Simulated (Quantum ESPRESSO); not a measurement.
## Collinear magnetic orders of PrC2 with Quantum ESPRESSO

Does PrC2 prefer parallel or opposed moments?

Method: PBE with U = 7.5 eV on Pr f (atomic projectors); plane waves with SSSP 1.3 efficiency PBE potentials, no spin-orbit coupling, in Quantum ESPRESSO 7.5.

This is a report of a sequence of runs, with most program output left out.

## (1) The structure

It takes space group I4/mmm (No. 139, tetragonal). Conventional cell: a = 3.882 Å, b = 3.882 Å, c = 6.509 Å, α = 90.00°, β = 90.00°, γ = 90.00°. Nearest to Pr lie 10 C at 2.61 to 2.82 Å. C has 1 C at 1.29 Å and 5 Pr at 2.61 to 2.82 Å nearest. Farther neighbours are not listed.

The cell comes from Materials Project 2023-11-01, a database of computed structures, and need not be the stable phase.

## (2) Run 1, typed as ferro +

The signs are those of the starting moments on the seeded atoms, the atoms that are given a moment.

Input file pw.in:

```
&CONTROL
  calculation = 'scf'
  prefix = 'pwscf'
  outdir = './tmp'
  pseudo_dir = './pseudo'
  disk_io = 'nowf'
/
&SYSTEM
  ibrav = 0
  celldm(1) = 8
  nat = 3
  ntyp = 2
  ecutwfc = 50
  ecutrho = 600
  nbnd = 19
  occupations = 'smearing'
  smearing = 'fd'
  degauss = 0.00999582
  nspin = 2
  starting_magnetization(1) = 0.1538
  starting_magnetization(2) = 0
/
&ELECTRONS
  conv_thr = 6d-09
  electron_maxstep = 150
  mixing_beta = 0.3
/
ATOMIC_SPECIES
Pr    140.9077 Pr.paw.z_13.atompaw.wentzcovitch.v1.2.upf
C      12.0110 C.pbe-n-kjpaw_psl.1.0.0.UPF
CELL_PARAMETERS alat
  -0.4584372449610    0.4584372449610    0.7687516156323
   0.4584372449610   -0.4584372449610    0.7687516156323
   0.4584372449610    0.4584372449610   -0.7687516156323
ATOMIC_POSITIONS crystal
Pr      0.0000000000    0.0000000000    0.0000000000
C       0.4010198000    0.4010198000    0.0000000000
C       0.5989802000    0.5989802000    0.0000000000
K_POINTS automatic
10 10 10 0 0 0
HUBBARD {atomic}
U Pr-4f 7.5000
```

The run is started by

```bash
$ OMP_NUM_THREADS=1 mpirun -n 4 pw.x -nk 4 -in pw.in > pw.out
```

Run time: 3 min. Hardware: 4 MPI ranks of Intel Xeon 6975P-C (Granite Rapids), shared host; peak memory 1.3 GiB.

Spin moment in the atom's sphere by atom:

```csv
atom,spin moment in the atom's sphere (μB)
Pr1,2.01
C2,0.00
C3,0.00
```

This step gave:

```yaml
smearing_term_ts: 0.3833 eV
magnetization: 2.287 μB
absolute_magnetization: 2.329 μB
final_state: ferromagnetic
```

## (3) Start 2: antiferro q=(0,1/2,0) +−

This order needs a doubled cell of 6 atoms. The wavevector q is in fractions of the reciprocal vectors of the crystal's primitive cell, as the cells of these inputs are built from it; moments change sign between cells as cos(2π q·R).

Input file pw.in:

```
&CONTROL
  calculation = 'scf'
  prefix = 'pwscf'
  outdir = './tmp'
  pseudo_dir = './pseudo'
  disk_io = 'nowf'
/
&SYSTEM
  ibrav = 0
  celldm(1) = 8
  nat = 6
  ntyp = 3
  ecutwfc = 50
  ecutrho = 600
  nbnd = 31
  occupations = 'smearing'
  smearing = 'fd'
  degauss = 0.00999582
  nspin = 2
  starting_magnetization(1) = 0.1538
  starting_magnetization(2) = -0.1538
  starting_magnetization(3) = 0
/
&ELECTRONS
  conv_thr = 1.2d-08
  electron_maxstep = 150
  mixing_beta = 0.3
/
ATOMIC_SPECIES
Pr1   140.9077 Pr.paw.z_13.atompaw.wentzcovitch.v1.2.upf
Pr2   140.9077 Pr.paw.z_13.atompaw.wentzcovitch.v1.2.upf
C      12.0110 C.pbe-n-kjpaw_psl.1.0.0.UPF
CELL_PARAMETERS alat
  -0.4584372449610    0.4584372449610    0.7687516156323
   0.9168744899219   -0.9168744899219    1.5375032312647
   0.4584372449610    0.4584372449610   -0.7687516156323
ATOMIC_POSITIONS crystal
Pr1     0.0000000000    0.0000000000    0.0000000000
Pr2     0.0000000000    0.5000000000    0.0000000000
C       0.4010198000    0.2005099000    0.0000000000
C       0.4010198000    0.7005099000    0.0000000000
C       0.5989802000    0.2994901000    0.0000000000
C       0.5989802000    0.7994901000    0.0000000000
K_POINTS automatic
10 5 10 0 0 0
HUBBARD {atomic}
U Pr1-4f 7.5000
U Pr2-4f 7.5000
```

The job ended after 22 min (4 MPI ranks; peak memory 2.9 GiB).

Residual by cycle:

cycle, log10 residual and a bar from the least value:
```
        1        1.9 ##############################
        7        1.0 ##########################
       14        1.6 #############################
       20        0.6 ########################
       26       -0.4 ####################
       33       -2.3 ###########
       39       -2.6 ##########
       46       -4.3 ##
       52       -4.6 #
       58       -4.6 #
       65       -4.8 
       71       -4.7
```

The run was cut off at its time limit.

After 71 cycles the residual stands at 1.9e-5.

## (4) Run 3 (antiferro q=(0,0,1/2) +−)

This order needs a doubled cell of 6 atoms.

Changes to pw.in since step 3:

```diff
@@ -34,13 +34,13 @@
   -0.4584372449610    0.4584372449610    0.7687516156323
-   0.9168744899219   -0.9168744899219    1.5375032312647
-   0.4584372449610    0.4584372449610   -0.7687516156323
+   0.4584372449610   -0.4584372449610    0.7687516156323
+   0.9168744899219    0.9168744899219   -1.5375032312647
 ATOMIC_POSITIONS crystal
 Pr1     0.0000000000    0.0000000000    0.0000000000
-Pr2     0.0000000000    0.5000000000    0.0000000000
-C       0.4010198000    0.2005099000    0.0000000000
-C       0.4010198000    0.7005099000    0.0000000000
-C       0.5989802000    0.2994901000    0.0000000000
-C       0.5989802000    0.7994901000    0.0000000000
+Pr2     0.0000000000    0.0000000000    0.5000000000
+C       0.4010198000    0.4010198000    0.0000000000
+C       0.4010198000    0.4010198000    0.5000000000
+C       0.5989802000    0.5989802000    0.0000000000
+C       0.5989802000    0.5989802000    0.5000000000
 K_POINTS automatic
-10 5 10 0 0 0
+10 10 5 0 0 0
 HUBBARD {atomic}
```

Wall time 19 min (4 MPI ranks); peak memory 2.6 GiB.

Residual by cycle:

cycle, log10 residual and a bar from the least value:
```
        1        1.9 ##############################
        8        0.8 ##########################
       15        0.9 ##########################
       22        1.0 ##########################
       29       -0.1 ######################
       36       -0.8 ###################
       43       -2.7 ############
       50       -2.7 ############
       57       -3.1 ##########
       64       -3.9 #######
       71       -5.3 ##
       78       -5.7
```

The run was cut off at its time limit.

After 78 cycles the residual stands at 2.0e-6.

## (5) Run 4 (antiferro q=(1/2,1/2,1/2) +−)

This order needs a doubled cell of 6 atoms.

Input file pw.in:

```
&CONTROL
  calculation = 'scf'
  prefix = 'pwscf'
  outdir = './tmp'
  pseudo_dir = './pseudo'
  disk_io = 'nowf'
/
&SYSTEM
  ibrav = 0
  celldm(1) = 8
  nat = 6
  ntyp = 3
  ecutwfc = 50
  ecutrho = 600
  nbnd = 31
  occupations = 'smearing'
  smearing = 'fd'
  degauss = 0.00999582
  nspin = 2
  starting_magnetization(1) = 0.1538
  starting_magnetization(2) = -0.1538
  starting_magnetization(3) = 0
/
&ELECTRONS
  conv_thr = 1.2d-08
  electron_maxstep = 150
  mixing_beta = 0.3
/
ATOMIC_SPECIES
Pr1   140.9077 Pr.paw.z_13.atompaw.wentzcovitch.v1.2.upf
Pr2   140.9077 Pr.paw.z_13.atompaw.wentzcovitch.v1.2.upf
C      12.0110 C.pbe-n-kjpaw_psl.1.0.0.UPF
CELL_PARAMETERS alat
  -0.9168744899219    0.9168744899219    1.5375032312647
   0.0000000000000    0.0000000000000    1.5375032312647
   0.0000000000000    0.9168744899219    0.0000000000000
ATOMIC_POSITIONS crystal
Pr1     0.0000000000    0.0000000000    0.0000000000
Pr2     0.5000000000    0.0000000000    0.0000000000
C       0.0000000000    0.4010198000    0.0000000000
C       0.5000000000    0.4010198000    0.0000000000
C       0.0000000000    0.5989802000    0.0000000000
C       0.5000000000    0.5989802000    0.0000000000
K_POINTS automatic
5 10 10 0 0 0
HUBBARD {atomic}
U Pr1-4f 7.5000
U Pr2-4f 7.5000
```

Elapsed: 13 min, on 4 MPI ranks; peak memory 2.5 GiB.

Residual by cycle:

cycle, log10 residual and a bar from the least value:
```
        1        1.9 ##############################
        6        0.9 ######################
       11        0.8 ####################
       17        0.9 #####################
       22        0.4 #################
       27        0.6 ###################
       32        0.0 ##############
       37       -0.3 ###########
       42       -0.7 #######
       48       -0.6 #########
       53       -1.2 ####
       58       -1.6
```

The run was cut off at its time limit.

After 58 cycles the residual stands at 0.024.

## (6) Occupations of the corrected shells in the lowest state

Occupations of the Hubbard shells:

```csv
block,type,shell,spin,electrons,occupation numbers
1,Pr,4f,up,2.196,0.009 0.009 0.386 0.394 0.457 0.457 0.484
1,Pr,4f,down,0.0465,0.002 0.004 0.004 0.005 0.009 0.009 0.016
```

## (7) Results

- state of the parallel start: ferromagnetic (from ferro +)
- largest site moment: 2.01 μB

**Reading.** No opposed start converged, so the orders are not ranked. Open 4f shells have many stationary orbital fillings, so the state need not be the lowest, and spin-only moments miss the orbital part. Energies are free energies at an electronic temperature of 1580 K, which lowers moments and differences where the moments are itinerant. Degenerate orbitals of a corrected shell are partly filled. Whether a state of lower symmetry lies under this one was not tested; under a U it often does.

[Logs and program files are shortened in this print: banners, set-up blocks, solver, clock and traceback lines can be left out without a mark of their own.]

[Logs are printed without paths, hosts, clocks, repeated set-up lines and the standing remarks that a program may print on its own settings, such as how far it seeks lower states.]

[Hosts, paths, dates, database ids (printed as entryN), source tags and the programs' standing remarks are cut or masked in the printed files.]

[Where a cell is said to come from a database of computed structures, the database is the Materials Project.]
